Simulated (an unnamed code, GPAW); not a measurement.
## Energy-loss spectra of CdClF (model structure) at finite momentum

What would EELS show for CdClF (model structure) at finite q? The cell was made here by substitution or stacking, whether or not such a phase is known. The cell is first relaxed with the unnamed code.

Main program and level: GPAW 26.7.0; DFT, revPBE, plane-wave PAW (GPAW data sets), scalar-relativistic, RPA, finite momentum transfer.

## (1) Starting point

The cell holds 3 atoms: 1 Cd, 1 Cl and 1 F. Its edges and angles: a = 3.603 Å, b = 3.603 Å, c = 28.881 Å, α = 90.0°, β = 90.0°, γ = 90.0°. The Cl of the upper face replaced by F in a single layer of CdCl2. Vacuum lies along c. The height across the vacuum is the one that the program set for its solve, not the one typed.

## (2) Relaxation

Spectra hang on bond lengths, so the cell is first brought to its minimum.

This step: DFT, revPBE, plane-wave PAW, default files, scalar-relativistic, relaxation (unnamed code).

The input, input.yaml:

```yaml
crystal:
  lattice:
    - [3.60258843, 0.0, 0.0]
    - [0.0, 3.60258843, 0.0]
    - [0.0, 0.0, 18.87485745]
  atoms:
    - { symbol: Cd, position: [0.0, 0.0, 0.5] }
    - { symbol: Cl, position: [0.5, 0.0, 0.43270721] }
    - { symbol: F, position: [0.0, 0.5, 0.56729279] }
  periodic: [true, true, false]
kpoints:
  mp_grid: { grid: [6, 6, 1] }
scf:
  occupations: { method: fermi_dirac, width: 0.05 }
hamiltonian:
  xc: revpbe
output:
  forces: true
  stress: true
relax:
  f_tol: 0.02
  max_steps: 50
  cell: {}
```

Started as:

```console
$ dft run input.yaml --threads 1 --pin off --max-ram 4096MiB --backend cpu --events-out ev --progress --plain --runs-dir out
```

Numbers of over 12 decimals in the logs are rounded to 6 here.

Output:

```text
[...]
F+E_penalty+E_count = -10154.33155687 eV   max|allowed force component| = 5.563e-3 eV/Å   (the final SCF, on the basis selected at the relaxed cell)
  cell:  # Å, volume = 472.3695 Å³
    - [4.211946, 0.0, 0.0]
    - [0.0, 3.883232, 0.0]
    - [0.0, 0.0, 28.880567]
  atoms:
    - { symbol: Cd, position: [0.0, 0.0, 0.331300] }
    - { symbol: Cl, position: [0.5, 0.0, 0.283247] }
    - { symbol: F, position: [0.0, 0.5, 0.365776] }
[key lines of the parts left out:]
SCF converged after 6 iterations
Free energy (F): -10154.331557 eV
Fermi energy:    -5.958433 eV
P = ½ c Tr σ = -0.0046 N/m
```

Elapsed: 2.2 min, on 1 thread of Arm Neoverse V1, shared host; peak memory 0.56 GiB.

With the open boundary the program solves in a cell lengthened to 28.9 Å along the normal; volumes below are of that cell.

Step by step:

| step | energy less that of the first step (eV) | largest force component (eV/Å) | volume (Å³) |
| --- | --- | --- | --- |
| 1 | 0.0000 | 4.4262 | 374.83 |
| 2 | -0.8624 | 1.1931 | 401.52 |
| 3 | -0.9747 | 0.3301 | 418.99 |
| 4 | -0.9973 | 0.0035 | 434.06 |
| 5 | -0.9982 | 0.0369 | 438.78 |
| 6 | -0.9984 | 0.0097 | 439.78 |
| 7* | -1.0468 | 0.0100 | 439.78 |
| 8 | -1.0591 | 0.0162 | 453.21 |
| 9 | -1.0610 | 0.0128 | 469.51 |
| 10* | -1.0703 | 0.0134 | 469.51 |
| 11 | -1.0700 | 0.0056 | 472.37 |
| 12* | -1.0706 | 0.0056 | 472.37 |

Relaxation steps marked * repeat the geometry before them on a plane-wave basis chosen anew for their cell, so energy and pressure can jump there.

Forces are held to the 4 operations that the run works with; a distortion that breaks them can't arise in this run.

| cell as run | before | after | change |
| --- | --- | --- | --- |
| a (Å) | 3.603 | 4.212 | +16.9 % |
| b (Å) | 3.603 | 3.883 | +7.8 % |

The atoms that moved most (Å, along periodic axes as changes of fractional coordinates times the final cell, across vacuum about the mean position):

| atom | dx | dy | dz | length |
| --- | --- | --- | --- | --- |
| F3 | 0.000 | 0.000 | -0.144 | 0.144 |
| Cd1 | 0.000 | 0.000 | 0.131 | 0.131 |
| Cl2 | 0.000 | 0.000 | 0.013 | 0.013 |

Final coordinates:

```
Cd Cl F
1.0
     4.21195    0.00000    0.00000
     0.00000    3.88323    0.00000
     0.00000    0.00000   28.88057
Cd Cl F
1 1 1
Cartesian
  0.0000 0.0000 9.5681
  2.1060 0.0000 8.1803
  0.0000 1.9416 10.5638
```

The relaxation ends with a largest force component of 0.0056 eV/Å.

## (3) Ground state

First the ground state: is it a metal or has it a gap?

This step: DFT, revPBE, plane-wave PAW (GPAW data sets), scalar-relativistic, ground state (GPAW 26.7.0).

The cell differs from the one that the last finished run ended in (c 28.881 → 18.875 Å).

The input, gs.py:

```python
from ase import Atoms
from ase.dft.bandgap import bandgap
from gpaw import GPAW, PW, FermiDirac

atoms = Atoms(['Cd', 'Cl', 'F'],
              cell=[[4.211946322900, 0.000000000000, 0.000000000000],
                    [0.000000000000, 3.883231615500, 0.000000000000],
                    [0.000000000000, 0.000000000000, 18.874857450000]],
              scaled_positions=[[0.000000000000, 0.000000000000, 0.510386034800],
                                [0.500000000000, 0.000000000000, 0.436860714400],
                                [0.000000000000, 0.500000000000, 0.563139285600]],
              pbc=[True, True, False])
atoms.calc = GPAW(mode=PW(400), xc='revPBE', kpts={'size': (5, 6, 1), 'gamma': True},
                  occupations=FermiDirac(0.05), maxiter=150, txt='gs.txt')
print('energy (eV)', atoms.get_potential_energy())
print('Fermi level (eV)', atoms.calc.get_fermi_level())
print('valence electrons', atoms.calc.get_number_of_electrons())
print('gap (eV)', bandgap(atoms.calc, output=None)[0])
print('direct gap (eV)', bandgap(atoms.calc, direct=True, output=None)[0])
atoms.calc.write('gs.gpw')
```

Started as:

```console
$ OMP_NUM_THREADS=1 python gs.py
```

Output:

```text
__  _  _
 | _ |_)|_||  |
 |__||  | ||/\| - 26.7.0

Versions:
  Python: 3.12.14
  ASE:    3.29.0
  Numpy:  2.5.5
  Scipy:  1.18.1
  Libxc:  7.0.0

Input parameters:
  mode=PW(ecut=400.0),
  kpts=MonkhorstPack(size=(5, 6, 1), gamma=True),
  maxiter=150,
  occupations=Occupations(name='fermi-dirac', width=0.05, fixmagmom=False),
  xc=XC(name='revPBE')

Diagonalizing LCAO Hamiltonian
Converting LCAO to pw mode
[...]
|         15 |         1.413 |     0.000 |
|         16 |         1.784 |     0.000 |

Gap: 3.230 eV
Transition (v -> c):
  (s=0, k=8, n=12, [0.40, 0.00, 0.00]) -> (s=0, k=0, n=13, [0.00, 0.00, 0.00])
Direct/indirect transitions are different
Direct gap: 3.293 eV
Transition at: (s=0, k=0, n=12, [0.00, 0.00, 0.00])
vacuum-level: 1.791  # V

--- standard output ---
energy (eV) -7.233452
Fermi level (eV) -4.377150
valence electrons 26.0
gap (eV) 3.229942
direct gap (eV) 3.292907
[key lines of the parts left out:]
Converged in 10 steps
Free energy:      -7.233452
dipole moment: (-26.337268, -27.128831, 0.025307)  # |e|*Ang
```

This step gave:

| Property | Result |
| --- | --- |
| energy | -7.233 eV |
| Fermi energy | -4.377 eV |
| gap on the k-mesh | 3.230 eV |
| direct gap on the mesh | 3.293 eV |
| electrons | 26 |

There is a gap, 3.23 eV on this mesh (points off the mesh can give less).

## (4) Bands for the response

At the fixed density, many empty bands are solved on the mesh of the response, since the spectrum sums over them.

This step: DFT, revPBE, plane-wave PAW (GPAW data sets), scalar-relativistic, bands at fixed density (GPAW 26.7.0).

The input, nscf.py:

```python
from ase.dft.bandgap import bandgap
from gpaw import GPAW, FermiDirac

calc = GPAW('gs.gpw').fixed_density(kpts={'size': (18, 18, 1), 'gamma': True}, nbands=65, convergence={'bands': 59},
                                    occupations=FermiDirac(0.001), txt='nscf.txt')
print('gap (eV)', bandgap(calc, output=None)[0])
print('direct gap (eV)', bandgap(calc, direct=True, output=None)[0])
print('top band over the Fermi level (eV)', min(calc.get_eigenvalues(kpt=k)[58] for k in range(len(calc.get_ibz_k_points()))) - calc.get_fermi_level())
calc.write('full.gpw', mode='all')
```

Started as:

```console
$ OMP_NUM_THREADS=1 python nscf.py
```

Output:

```text
Diagonalizing LCAO Hamiltonian
Converting LCAO to pw mode
convergence criteria:
- Maximum integral of absolute [eigenst]ate change: 4e-08 eV^2 / valence electron
maximum number of iterations: 150

SCF iterations
|iter     |      energy | eigst |  dens |
|iter:   1||             | +3.55 |       |
|iter:   2||             | +2.16 |       |
|iter:   3||             | +1.15 |       |
[...]
|iter:  12||             | -6.40 |       |
|iter:  13||             | -6.99 |       |
|iter:  14||             | -7.47c|       |
SCF steps: 14
  __  _  _
 | _ |_)|_||  |
 |__||  | ||/\| - 26.7.0

Versions:
  Python: 3.12.14
  ASE:    3.29.0
  Numpy:  2.5.5
  Scipy:  1.18.1
  Libxc:  7.0.0

Input parameters:
  mode=PW(ecut=400.0),
  convergence={'bands': 59},
  gpts=array([20, 18, 90]),
  kpts=MonkhorstPack(size=(18, 18, 1), gamma=True),
  maxiter=150,
  nbands=65,
  occupations=Occupations(name='fermi-dirac', width=0.001, fixmagmom=False),
  parallel={},
  xc=XC(name='revPBE')

--- standard output ---
gap (eV) 3.222872
direct gap (eV) 3.292907
top band over the Fermi level (eV) 19.003354
```

This step gave:

| Item | Value |
| --- | --- |
| gap on the k-mesh | 3.223 eV |

## (5) Loss at finite momentum

The inverse dielectric function at finite momentum is what electrons and inelastic X-rays measure.

This step: DFT, revPBE, plane-wave PAW (GPAW data sets), scalar-relativistic, RPA, finite momentum transfer (GPAW 26.7.0).

The input, eels.py:

```python
import numpy as np
from gpaw.response.df import DielectricFunction

df = DielectricFunction('full.gpw', frequencies={'type': 'nonlinear', 'domega0': 0.03, 'omega2': 8},
                        ecut=50,
                        eta=0.1,
                        nbands=59,
                        truncation='2D',
                        txt='df.txt')
for i, q_c in enumerate([[0.0555555556, 0.0000000000, 0.0000000000], [0.1111111111, 0.0000000000, 0.0000000000], [0.2222222222, 0.0000000000, 0.0000000000], [0.3333333333, 0.0000000000, 0.0000000000], [0.5000000000, 0.0000000000, 0.0000000000]]):
    df.get_eels_spectrum(xc='RPA', q_c=np.array(q_c), filename=f'eels_{i}.csv')
```

Started as:

```console
$ OMP_NUM_THREADS=1 python eels.py
```

Output:

```text
Using integrator: PointIntegrator
NonLinearFrequencyDescriptor(from 0.000 to 43.235 eV, 446 points)
Nonperiodic BCs:  [False False  True]
Using integrator: PointIntegrator
NonLinearFrequencyDescriptor(from 0.000 to 43.235 eV, 446 points)
Nonperiodic BCs:  [False False  True]

Calculating chi0 body with:
    Ground state adapter containing:
    Number of spins: 1
    Number of kpoints: 324
    Number of irreducible kpoints: 100
    Number of completely occupied states: 13
    Number of partially occupied states: 13

    Linear response parametrization:
    q_c: [0.0555555556, 0.0, 0.0]
    Number of frequency points: 446
    Planewave cutoff: 50.0
    Number of bands: 59
    Number of planewaves: 257
    Broadening (eta): 0.1

Integrating chi0 body.

Symmetries of q_c:
    Direct symmetries (Uq -> q): 2
    Indirect symmetries (TUq -> q): 2
In total 4 allowed symmetries.

180 groups of equivalent kpoints. 44.444444% reduction.

Integral kind: spectral function
```

Read-outs, printed or worked out from the files:

```
centre of weight of the strongest loss peak in the window : 10.57 eV
```

The loss function −Im 1/ε(q,E) has structure finer than the step of the table below, so its rows give means over 1 eV, whole bins alone (the curve runs from 0 to 19.0 eV). Peaks (eV: height): q = 0.08 Å⁻¹ 5.9: 0.448, 8.8: 0.462, 10.7: 0.514, 13.5: 0.333; q = 0.17 Å⁻¹ 5.9: 0.307, 8.9: 0.365, 11.0: 0.423, 13.5: 0.331; q = 0.33 Å⁻¹ 6.4: 0.182, 9.0: 0.261, 11.8: 0.347, 13.5: 0.287; q = 0.50 Å⁻¹ 9.4: 0.179, 11.8: 0.280, 13.5: 0.244, 17.6: 0.218; q = 0.75 Å⁻¹ 7.2: 0.120, 11.8: 0.201, 13.4: 0.180, 17.7: 0.188.

The momentum lies along (1.00, 0.00, 0.00); shown as far as the bands summed reach, 19 eV; for a sheet the height is as the program scales it. The loss function −Im 1/ε(q,E) by energy loss; means over each step:

| energy loss (eV) | q = 0.08 Å⁻¹ | q = 0.17 Å⁻¹ | q = 0.33 Å⁻¹ | q = 0.50 Å⁻¹ | q = 0.75 Å⁻¹ |
| --- | --- | --- | --- | --- | --- |
| 1 | 0.00129 | 8.9e-4 | 5.3e-4 | 3.7e-4 | 2.5e-4 |
| 2 | 0.00328 | 0.00220 | 0.00127 | 8.7e-4 | 5.8e-4 |
| 3 | 0.00926 | 0.00572 | 0.00296 | 0.00192 | 0.00126 |
| 4 | 0.139 | 0.0781 | 0.0320 | 0.0156 | 0.00954 |
| 5 | 0.281 | 0.177 | 0.0990 | 0.0677 | 0.0400 |
| 6 | 0.364 | 0.259 | 0.144 | 0.0810 | 0.0499 |
| 7 | 0.284 | 0.216 | 0.150 | 0.124 | 0.0842 |
| 8 | 0.259 | 0.181 | 0.102 | 0.0673 | 0.0462 |
| 9 | 0.413 | 0.327 | 0.220 | 0.153 | 0.0974 |
| 10 | 0.345 | 0.280 | 0.197 | 0.150 | 0.100 |
| 11 | 0.463 | 0.395 | 0.267 | 0.189 | 0.125 |
| 12 | 0.329 | 0.339 | 0.306 | 0.252 | 0.179 |
| 13 | 0.276 | 0.267 | 0.233 | 0.203 | 0.159 |
| 14 | 0.294 | 0.300 | 0.269 | 0.224 | 0.171 |
| 15 | 0.207 | 0.218 | 0.212 | 0.184 | 0.140 |
| 16 | 0.196 | 0.204 | 0.202 | 0.189 | 0.155 |
| 17 | 0.191 | 0.200 | 0.202 | 0.193 | 0.167 |
| 18 | 0.175 | 0.189 | 0.204 | 0.203 | 0.183 |

## (6) Summary of results

```yaml
centre_of_weight_of_the_strongest_loss_peak_in_the_window: 10.6 eV
```

In words: At q = 0.08 Å⁻¹ the loss function has distinct maxima near 5.9 eV, 8.8 eV, 10.8 eV and 13.5 eV. Heights and fine structure depend on the k-mesh and the broadening typed. The window ends at 19 eV, and stronger loss can lie above it. Excitons are missing, and the revPBE gap shifts the onset of loss.

[Machine, clock and banner lines and Python warnings are left out of the logs.]

[Logs are printed without paths, hosts, clocks, repeated set-up lines and the standing remarks that a program may print on its own settings, such as how far it seeks lower states.]

[Hosts, paths, dates, database ids (printed as entryN), source tags and the programs' standing remarks are cut or masked in the printed files.]
